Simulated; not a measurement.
## As_Cs (0) in a 24-atom cell of CsLuS2 (R-3m)

Aim: the structure, spin and electronic states of As_Cs in CsLuS2 (R-3m) with charge 0. The model is a cell of 24 host atoms with 1 Cs taken out and 1 As put in.

Method: plane-wave PAW DFT, PBEsol; relaxation and single points of a defect supercell.

Report form: the programs' logs are mostly left out.

### 1. The structure

The cell holds 24 atoms: 5 Cs, 6 Lu, 12 S and 1 As. Its edges and angles: a = 7.902 Å, b = 11.854 Å, c = 8.230 Å, α = 76.1°, β = 76.1°, γ = 60.0°. It derives from CsLuS2 (space group R-3m). Nearest the centre at fractional (0.500, 0.667, 0.000): As21 at 0.00 Å, S8 at 3.40 Å, S23 at 3.40 Å, S20 at 3.40 Å, S11 at 3.40 Å, S19 at 3.40 Å, S12 at 3.40 Å, Cs1 at 3.95 Å.

Structure file:

```xyz
24
Lattice="-3.9512 6.8437 0.0000 -11.8537 0.0000 0.0000 -1.9756 1.1406 7.9073" Properties=species:S:1:pos:R:3 pbc="T T T"
Cs    0.0000    0.0000    0.0000
Lu   -3.9512    2.2812    3.9537
S    -1.9756    1.1406    2.5226
S    -5.9268    3.4219    5.3847
Cs   -3.9512    0.0000    0.0000
Lu   -7.9024    2.2812    3.9537
S    -5.9268    1.1406    2.5226
S    -9.8780    3.4219    5.3847
Cs   -7.9024    0.0000    0.0000
Lu  -11.8537    2.2812    3.9537
S    -9.8780    1.1406    2.5226
S   -13.8293    3.4219    5.3847
Cs   -1.9756    3.4219    0.0000
Lu   -5.9268    5.7031    3.9537
S    -3.9512    4.5625    2.5226
S    -7.9024    6.8437    5.3847
Cs   -5.9268    3.4219    0.0000
Lu   -9.8780    5.7031    3.9537
S    -7.9024    4.5625    2.5226
S   -11.8537    6.8437    5.3847
As   -9.8780    3.4219    0.0000
Lu  -13.8293    5.7031    3.9537
S   -11.8537    4.5625    2.5226
S   -15.8049    6.8437    5.3847
```

The host's dielectric constants go in as inputs: (5.65, 5.65, 4.94) for the electrons alone, (14.45, 14.45, 10.27) with the ions, computed on the host (DFPT, PBEsol).

The cell's shortest repeat is 7.9 Å.

### 2. Relaxation, PBEsol

Each atom starts 0.05 Å or so off its site in a random direction: a symmetric start keeps its symmetry, and would miss off-centre moves and Jahn–Teller distortions. Forces are taken at the zone centre alone.

A first try with fixed occupations did not converge (100 cycles in all, 23 s). This run has a Fermi–Dirac width of 0.01 eV.

Input file q0.relax_smeared/input.yaml:

```yaml
crystal:
  lattice:
    - [-1.97560958, 3.42185617, 0.0]
    - [-3.95121916, 0.0, 0.0]
    - [-1.97560958, 1.14061872, 7.90731283]
  atoms:
    - { symbol: Cs, position: [0.0, 0.0, 0.0] }
    - { symbol: Lu, position: [0.5, 0.5, 0.5] }
    - { symbol: S, position: [0.22699296, 0.22699296, 0.31902112] }
    - { symbol: S, position: [0.77300704, 0.77300704, 0.68097888] }
  supercell: [2, 3, 1]
  defects: [{ substitution: { at: 20, symbol: As } }]
basis:
  ecutwfc: 420
  xc_grid: 2
hamiltonian:
  xc: pbesol
kpoints:
  mp_grid: { grid: [1, 1, 1] }
scf:
  occupations: { method: fermi_dirac, width: 0.01 }
  max_iter: 100
output:
  forces: true
  charged_corrections:
    epsilon: [5.65, 5.65, 4.94]
    static_epsilon: [14.45, 14.45, 10.27]
relax:
  f_tol: 0.03
  max_steps: 80
  random_displacement: { amplitude: 0.05, seed: 9451 }
checkpoint:
  write: "../q0.relax_smeared.run"
  compress: false
  write_wavefunctions: true
  write_every: 100000
```

On the command line:

```console
$ dft run input.yaml --threads 2 --pin off --max-ram 3768MiB --backend cpu --events-out ev --progress --plain --runs-dir out
```

It took 76 s on 2 threads of Arm Neoverse V2, shared host; peak memory 0.78 GiB; 2.4 min of CPU time.

The steps of the relaxation:

| step | energy less that of the first step (eV) | largest force component (eV/Å) |
| --- | --- | --- |
| 1 | 0.0000 | 0.5348 |
| 2 | -0.2758 | 0.5083 |
| 3 | -0.4423 | 0.3299 |
| 4 | -0.7120 | 0.7056 |
| 5 | -1.1104 | 1.1195 |
| 6 | -1.4961 | 0.7971 |
| 7 | -1.8192 | 0.6601 |
| 8 | -1.9911 | 0.3914 |
| 9 | -2.0802 | 0.2069 |
| 10 | -2.1028 | 0.2747 |
| 11 | -2.1245 | 0.0915 |
| 12 | -2.1142 | 0.1652 |
| 13 | -2.1270 | 0.0281 |

Relaxation step 12 was tried and not accepted.

The atoms that moved most (Å, from the sites as typed, ahead of the random displacement, the mean shift of all atoms taken out):

| atom | dx | dy | dz | length |
| --- | --- | --- | --- | --- |
| As21 | -0.727 | -0.422 | 0.947 | 1.266 |
| S11 | 0.131 | 0.268 | -0.117 | 0.320 |
| Cs5 | -0.170 | -0.254 | -0.024 | 0.307 |
| S20 | -0.071 | -0.029 | -0.277 | 0.287 |
| S23 | 0.238 | -0.051 | -0.140 | 0.281 |
| Lu6 | 0.126 | 0.103 | 0.047 | 0.170 |
| Lu18 | 0.140 | 0.029 | 0.022 | 0.145 |
| Cs17 | -0.140 | -0.012 | 0.024 | 0.143 |

The relaxed structure:

```xyz
24
Lattice="-3.9512 6.8437 0.0000 -11.8537 0.0000 0.0000 -1.9756 1.1406 7.9073" Properties=species:S:1:pos:R:3 pbc="T T T"
Cs   -0.0142    0.0204   -0.0460
Lu   -3.9372    2.2749    3.9035
S    -1.9662    1.1233    2.5182
S    -5.8544    3.4435    5.4022
Cs   -4.1314   -0.2704   -0.0266
Lu   -7.7868    2.3683    3.9983
S    -5.8926    1.1211    2.5192
S    -9.8574    3.4381    5.3389
Cs   -7.8735    0.0445   -0.1090
Lu  -11.8573    2.2937    3.9210
S    -9.7578    1.3921    2.4032
S   -13.7830    3.4722    5.2699
Cs   -1.9578    3.3902   -0.0396
Lu   -5.9189    5.7198    3.9354
S    -3.9553    4.5562    2.4657
S    -7.8465    6.8783    5.3842
Cs   -6.0776    3.3935    0.0215
Lu   -9.7483    5.7162    3.9733
S    -7.8207    4.5654    2.5783
S   -11.9351    6.7984    5.1054
As  -10.6158    2.9835    0.9442
Lu  -13.9567    5.6353    3.9528
S   -11.6260    4.4948    2.3800
S   -15.7363    6.8799    5.3118
```

The largest force component ends at 0.0281 eV/Å, within the tolerance of 0.03 eV/Å. The energy fell by 2.13 eV, counted from the randomly displaced start.

Neighbours of As21 at the end:

| atom | distance (Å) |
| --- | --- |
| S23 | 2.316 |
| S11 | 2.323 |
| Lu10 | 3.298 |
| Cs1 | 3.366 |
| Cs13 | 3.368 |
| S19 | 3.603 |
| S12 | 3.831 |
| S3 | 4.025 |

Among the atoms that came to bonding distance: S11–As21 2.32 Å (from 3.40); S23–As21 2.32 Å (from 3.40).

### 3. Single point

Defect states can disperse in a cell of this size, so the energy is taken again at a 2×2×2 shifted mesh, on the relaxed structure. This run also reports how far each state near the gap is spread.

The sampling is now a 2×2×2 shifted mesh.

Input file q0.point/input.yaml:

```yaml
crystal:
  checkpoint: "../q0.relax_smeared.run"
  host: checkpoint
basis:
  ecutwfc: 420
  xc_grid: 2
hamiltonian:
  xc: pbesol
kpoints:
  mp_grid: { grid: [2, 2, 2], shift: [0.5, 0.5, 0.5] }
scf:
  occupations: { method: fermi_dirac, width: 0.01 }
  max_iter: 100
output:
  forces: true
  eigenvalues: true
  charged_corrections:
    epsilon: [5.65, 5.65, 4.94]
    static_epsilon: [14.45, 14.45, 10.27]
    defect_position: [0.5, 0.666667, 0.0]
  eigenstates: { localisation: true }
  populations: true
  band_densities: [{ bands: [v1, v1] }, { bands: [c1, c1] }]
  write_density: true
  write_potential: true
  volumetric_format: npy
  elf: true
checkpoint:
  read: "../q0.relax_smeared.run"
  write: "../q0.point.run"
  compress: false
  write_wavefunctions: false
  write_every: 100000
```

Wall time 79 s (2 threads); peak memory 1.5 GiB.

Under PBEsol at a 2×2×2 shifted mesh the largest force component on this structure is 0.27 eV/Å, so it isn't at rest in these settings.

States next to the filling edge at the first k-point, on the run's own zero (eigenstates.tsv). The participation number counts the atoms that a state is spread over, of 24; bands count from 0.

| spin | band | energy (eV) | occupation | participation | largest share on | share |
| --- | --- | --- | --- | --- | --- | --- |
| both | 135 | 6.854 | 2.00 | 13.1 | S16 | 0.13 |
| both | 136 | 6.942 | 2.00 | 11.1 | S7 | 0.15 |
| both | 137 | 7.027 | 2.00 | 13.1 | S3 | 0.13 |
| both | 138 | 7.287 | 2.00 | 13.9 | S8 | 0.13 |
| both | 139 | 7.370 | 2.00 | 11.2 | S20 | 0.15 |
| both | 140 | 8.477 | 2.00 | 2.9 | As21 | 0.57 |
| both | 141 | 9.838 | 0.00 | 10.3 | As21 | 0.23 |
| both | 142 | 10.059 | 0.00 | 12.2 | As21 | 0.20 |
| both | 143 | 10.338 | 0.00 | 16.7 | Lu22 | 0.11 |
| both | 144 | 10.561 | 0.00 | 19.6 | Lu14 | 0.09 |
| both | 145 | 10.604 | 0.00 | 17.9 | Lu22 | 0.11 |

Under PBEsol at the first k-point of a 2×2×2 shifted mesh, the highest filled state is spread over 3 of 24 atoms, and the lowest empty one, 1.36 eV above it, is spread over 10 of 24 atoms.

Valence electrons by atom (Löwdin), nearest atoms first, with the excess over far atoms of the same element, which can also hold differences between inequivalent host sites (the log counts sites from 0):

| atom | distance from the centre (Å) | electrons | excess |
| --- | --- | --- | --- |
| As21 | 1.28 | 15.145 | - |
| S23 | 3.14 | 6.325 | -0.225 |
| S11 | 3.15 | 6.325 | -0.225 |
| S8 | 3.44 | 6.547 | -0.003 |
| S12 | 3.44 | 6.444 | -0.106 |
| S19 | 3.49 | 6.497 | -0.053 |
| S20 | 3.59 | 6.500 | -0.050 |
| Cs5 | 3.63 | 8.197 | - |

Smooth density of the highest filled band in the ab plane at fractional z = 0.000, through the centre, with atoms of Cs within 0.45 Å of it.

Values in Å⁻³, 13 rows by 16 columns, each cell a mean:
```
0.004 0.004 0.001 0.008 0.014 0.012 0.006 0.003 0.003 0.003 0.001 0.001 0.000 0.001 0.001 0.001
0.002 0.001 0.002 0.016 0.039 0.056 0.049 0.025 0.006 0.002 0.001 0.001 0.000 0.000 0.000 0.001
0.000 0.000 0.000 0.004 0.017 0.041 0.057 0.039 0.013 0.003 0.000 0.000 0.000 0.000 0.000 0.000
0.000 0.000 0.000 0.000 0.001 0.004 0.013 0.022 0.019 0.009 0.003 0.001 0.000 0.000 0.000 0.000
0.000 0.000 0.000 0.001 0.002 0.006 0.019 0.039 0.049 0.036 0.016 0.006 0.002 0.001 0.000 0.000
0.000 0.000 0.000 0.000 0.001 0.001 0.004 0.008 0.014 0.015 0.012 0.007 0.003 0.001 0.000 0.000
0.000 0.000 0.000 0.000 0.000 0.000 0.001 0.001 0.002 0.003 0.003 0.002 0.002 0.001 0.000 0.000
0.000 0.000 0.000 0.000 0.000 0.000 0.000 0.000 0.000 0.000 0.000 0.000 0.000 0.000 0.000 0.000
0.000 0.000 0.000 0.000 0.000 0.000 0.000 0.000 0.000 0.000 0.000 0.000 0.000 0.000 0.000 0.000
0.001 0.001 0.000 0.000 0.000 0.000 0.000 0.000 0.000 0.000 0.000 0.000 0.000 0.000 0.000 0.000
0.000 0.000 0.000 0.000 0.000 0.000 0.001 0.001 0.001 0.001 0.001 0.001 0.001 0.001 0.000 0.000
0.001 0.001 0.000 0.000 0.001 0.001 0.001 0.004 0.006 0.004 0.002 0.002 0.004 0.007 0.005 0.001
0.002 0.005 0.001 0.000 0.001 0.002 0.004 0.002 0.004 0.008 0.005 0.002 0.003 0.007 0.008 0.000
```
Columns run along a (7.9 Å), rows up along b (11.9 Å). Atoms in or near the plane, at fractional coordinates: Cs at (0.00, 0.00), Cs at (0.96, 0.36), Cs at (0.01, 0.66), Cs at (0.50, 0.00), Cs at (0.50, 0.35).

Smooth density of the lowest empty band in the ab plane at fractional z = 0.000, through the centre, with atoms of Cs within 0.45 Å of it.

Ten even steps from '0' (-0.02 × 1e-2 Å⁻³) to '9' (3.99 × 1e-2 Å⁻³), each cell a mean:
```
0000000000000000000000
0000000000000000000000
0011110001111000000000
0012333222222110000000
0112345666654321000000
0012346899975422100000
0012234578765432111000
0011122334333222111100
0001111111111111111110
0000000000000000000100
0000000000000000000000
0000000000000000000000
0000000000000000000000
0000000000000000000000
0000000000000000000000
0000000000000000000000
0000000000000000000000
0000000000000000000000
0000000000000000111000
0000000000000000011100
0000000000000000001110
0000000000100000000110
0000000000000000000000
0000000000000000000000
```
Columns run along a (7.9 Å), rows up along b (11.9 Å). Atoms in or near the plane, at fractional coordinates: Cs at (0.00, 0.00), Cs at (0.96, 0.36), Cs at (0.01, 0.66), Cs at (0.50, 0.00), Cs at (0.50, 0.35).

Electrostatic potential energy in the ab plane at fractional z = 0.000, through the centre, with atoms of Cs within 0.45 Å of it. With pseudopotentials it is smooth inside the atoms' cores, unlike the true potential.

Ten even steps from '_' (-18 eV) to '@' (12 eV), each cell a mean:
```
....__::##@@@@%%++..__..____--##%%@@%%**..__
______--##@@@@@@%%**::______--##%%@@@@%%**--
**++++**%%@@@@@@@@@@%%**++++**%%%%@@@@@@%%%%
%%%%%%%%@@@@@@@@@@@@@@@@%%%%%%%%%%@@@@@@@@%%
%%%%@@@@@@@@@@%%####%%@@@@@@@@@@@@%%%%%%##%%
++##%%@@@@@@@@%%**++++##%%@@@@@@@@%%##++----
__::**%%@@@@@@@@%%**++##%%@@@@@@@@%%**..____
..__..**%%@@@@@@@@%%%%%%@@@@@@@@@@%%##::__..
....__::##@@@@@@@@@@@@@@@@@@@@@@@@@@%%**..__
______::**%%@@@@@@@@@@@@@@@@@@@@@@@@@@%%**::
**====**##%%@@@@@@@@@@@@@@@@@@@@@@@@@@@@%%##
%%%%%%%%%%%%%%%%@@@@@@@@@@@@@@@@@@%%%%%%%%%%
%%%%%%@@@@%%%%##****##%%@@@@@@@@%%##++==++**
--##%%@@@@%%%%++::__..--**%%@@@@%%**..______
__::**%%@@@@%%++____..____==%%%%%%**..__....
..__--##%%@@%%##::__....____++%%%%%%==____..
____::**%%@@@@%%**::________--##%%%%%%++..__
----++##%%@@@@@@%%##==::....==##%%@@@@%%##==
%%%%%%%%%%@@@@@@@@@@%%%%######%%%%@@@@@@@@%%
@@@@@@@@@@@@@@@@@@@@@@@@@@%%%%@@@@@@@@@@@@@@
%%@@@@@@@@@@%%%%####%%%%@@@@@@@@@@%%%%####%%
++##%%@@@@@@%%**--::--++##%%@@@@@@%%##==::--
__..++%%@@@@%%++________::**%%@@@@%%++..____
..__..++%%@@%%**..__....__..**%%@@%%##::__..
```
Columns run along a (7.9 Å; values clipped at the 3rd and 97th percentile), rows up along b (11.9 Å). Atoms in or near the plane, at fractional coordinates: Cs at (0.00, 0.00), Cs at (0.96, 0.36), Cs at (0.01, 0.66), Cs at (0.50, 0.00), Cs at (0.50, 0.35).

### 4. A twin run

The first relaxation is repeated from another random start, with a change in its input.

Input file q0.try0/input.yaml:

```yaml
crystal:
  lattice:
    - [-1.97560958, 3.42185617, 0.0]
    - [-3.95121916, 0.0, 0.0]
    - [-1.97560958, 1.14061872, 7.90731283]
  atoms:
    - { symbol: Cs, position: [0.0, 0.0, 0.0] }
    - { symbol: Lu, position: [0.5, 0.5, 0.5] }
    - { symbol: S, position: [0.22699296, 0.22699296, 0.31902112] }
    - { symbol: S, position: [0.77300704, 0.77300704, 0.68097888] }
  supercell: [2, 3, 1]
  defects: [{ substitution: { at: 20, symbol: As } }]
basis:
  ecutwfc: 420
  xc_grid: 2
hamiltonian:
  xc: pbesol
kpoints:
  mp_grid: { grid: [1, 1, 1] }
scf:
  occupations: { method: gaussian, width: 0.1 }
  max_iter: 100
output:
  forces: true
  charged_corrections:
    epsilon: [5.65, 5.65, 4.94]
    static_epsilon: [14.45, 14.45, 10.27]
    defect_position: [0.5, 0.666667, 0.0]
relax:
  f_tol: 0.03
  max_steps: 40
  random_displacement: { amplitude: 0.05, seed: 9551 }
```

Wall time 70 s (2 threads); peak memory 0.77 GiB.

What was changed: wide smearing. The energy moves by 0.4 meV alone, so this change doesn't matter here.

### 5. A variation

The same structure is run with another model, to see what that does to the forces and levels; the change is named below.

Input file q0.try2/input.yaml:

```yaml
crystal:
  lattice:
    - [-3.95121916, 6.84371234, 0.0]
    - [-11.85365748, 0.0, 0.0]
    - [-1.97560958, 1.14061872, 7.90731283]
  atoms:
    - { symbol: Cs, position: [0.00394838, 0.00085025, -0.00582013] }
    - { symbol: Lu, position: [0.25012382, 0.16649588, 0.49365735] }
    - { symbol: S, position: [0.11105306, 0.07578029, 0.31846114] }
    - { symbol: S, position: [0.3893037, 0.25025483, 0.68319406] }
    - { symbol: Cs, position: [-0.03894959, 0.36207749, -0.00336508] }
    - { symbol: Lu, position: [0.2617796, 0.48537363, 0.50564431] }
    - { symbol: S, position: [0.1107108, 0.40710859, 0.31859561] }
    - { symbol: S, position: [0.38984479, 0.58910851, 0.67518712] }
    - { symbol: Cs, position: [0.00879401, 0.6635907, -0.01377948] }
    - { symbol: Lu, position: [0.25250584, 0.83349628, 0.49587439] }
    - { symbol: S, position: [0.1527567, 0.72161698, 0.30392366] }
    - { symbol: S, position: [0.39628204, 0.91959415, 0.66645417] }
    - { symbol: Cs, position: [0.49621231, 0.00058993, -0.00500172] }
    - { symbol: Lu, position: [0.75282499, 0.16544033, 0.49768512] }
    - { symbol: S, position: [0.61377675, 0.07711098, 0.31182852] }
    - { symbol: S, position: [0.89156086, 0.25127224, 0.68091578] }
    - { symbol: Cs, position: [0.49540615, 0.34712786, 0.00271829] }
    - { symbol: Lu, position: [0.75150716, 0.48813659, 0.50248439] }
    - { symbol: S, position: [0.61275283, 0.40117906, 0.32606098] }
    - { symbol: S, position: [0.88576962, 0.60400725, 0.64566091] }
    - { symbol: As, position: [0.41604186, 0.73698917, 0.11940746] }
    - { symbol: Lu, position: [0.74010584, 0.84740061, 0.49989172] }
    - { symbol: S, position: [0.60660949, 0.72842323, 0.30098621] }
    - { symbol: S, position: [0.89333028, 0.91781092, 0.67176419] }
  host:
    repeats: [2, 3, 1]
    atoms:
      - { symbol: Cs, position: [0.0, 0.0, 0.0] }
      - { symbol: Lu, position: [0.5, 0.5, 0.5] }
      - { symbol: S, position: [0.22699296, 0.22699296, 0.31902112] }
      - { symbol: S, position: [0.77300704, 0.77300704, 0.68097888] }
basis:
  ecutwfc: 420
  xc_grid: 2
  precision: f64
hamiltonian:
  xc: revpbe
kpoints:
  mp_grid: { grid: [1, 1, 1] }
scf:
  occupations: { method: fermi_dirac, width: 0.01 }
  eigensolver: { kind: davidson }
  max_iter: 100
output:
  forces: true
  eigenvalues: true
  charged_corrections:
    epsilon: [5.65, 5.65, 4.94]
    static_epsilon: [14.45, 14.45, 10.27]
    defect_position: [0.5, 0.666667, 0.0]
```

It took 12 s on 2 threads; peak memory 0.8 GiB.

The change under test: scf.eigensolver.kind = "davidson", basis.precision = "f64" and hamiltonian.xc = "revpbe" (was "pbesol"). Keys that steer the run, such as step limits, occupations and the start, can differ too, as the input shows.

With another functional, other potentials or another cell content the total energies don't compare. The largest force component is 0.248 eV/Å.

### 6. Outcome

- charge: 0
- total moment: none, the run has no spin polarisation
- energy gained in the first finished relaxation of this state as set up: 2.13 eV, from the randomly displaced start
- largest displacement from the ideal sites: 1.27 Å
- neighbours of As21: S 2.32, S 2.32, Lu 3.30, Cs 3.37, Cs 3.37, S 3.60 Å
- move of As21 off its site: 1.27 Å
- highest filled state at the first k-point: spread over 3 of 24 atoms
- lowest empty state at the first k-point: 1.36 eV above it, spread over 10 of 24 atoms

What this shows: At charge 0 the cell relaxes by 2.13 eV from its start (a figure that depends in part on that start) in its first finished relaxation; after the last one (PBEsol) atoms stand up to 1.27 Å from the ideal sites; at the first k-point the highest filled state is spread over 3 of 24 atoms and the lowest empty one lies 1.36 eV above it. The energy fell by 2.127 eV from the randomly displaced start; against the sites as typed, As21 ends farthest off, by 1.27 Å, once the mean shift is taken out. As21 ends 1.28 Å from where it was put, so the defect's name tells the start alone. Fixed occupations did not converge here, and a width of 0.01 eV did. Keep in mind: the images are only 7.9 Å apart; PBEsol makes the gap too small and tends to spread out bound carriers; spin–orbit coupling, which can matter with heavy atoms, is left out; force components of up to 0.27 eV/Å remain in a run at the final settings.

[Logs are printed without paths, hosts, clocks, repeated set-up lines and the standing remarks that a program may print on its own settings, such as how far it seeks lower states.]

[Hosts, paths, dates, database ids (printed as entryN), source tags and the programs' standing remarks are cut or masked in the printed files.]

[A defect's name tells the site on which it was built; relaxed atoms can leave that site.]

[For some hosts the program warned that the k-mesh of the response run may be too coarse for force constants and the static dielectric constant; such warnings are not shown here.]
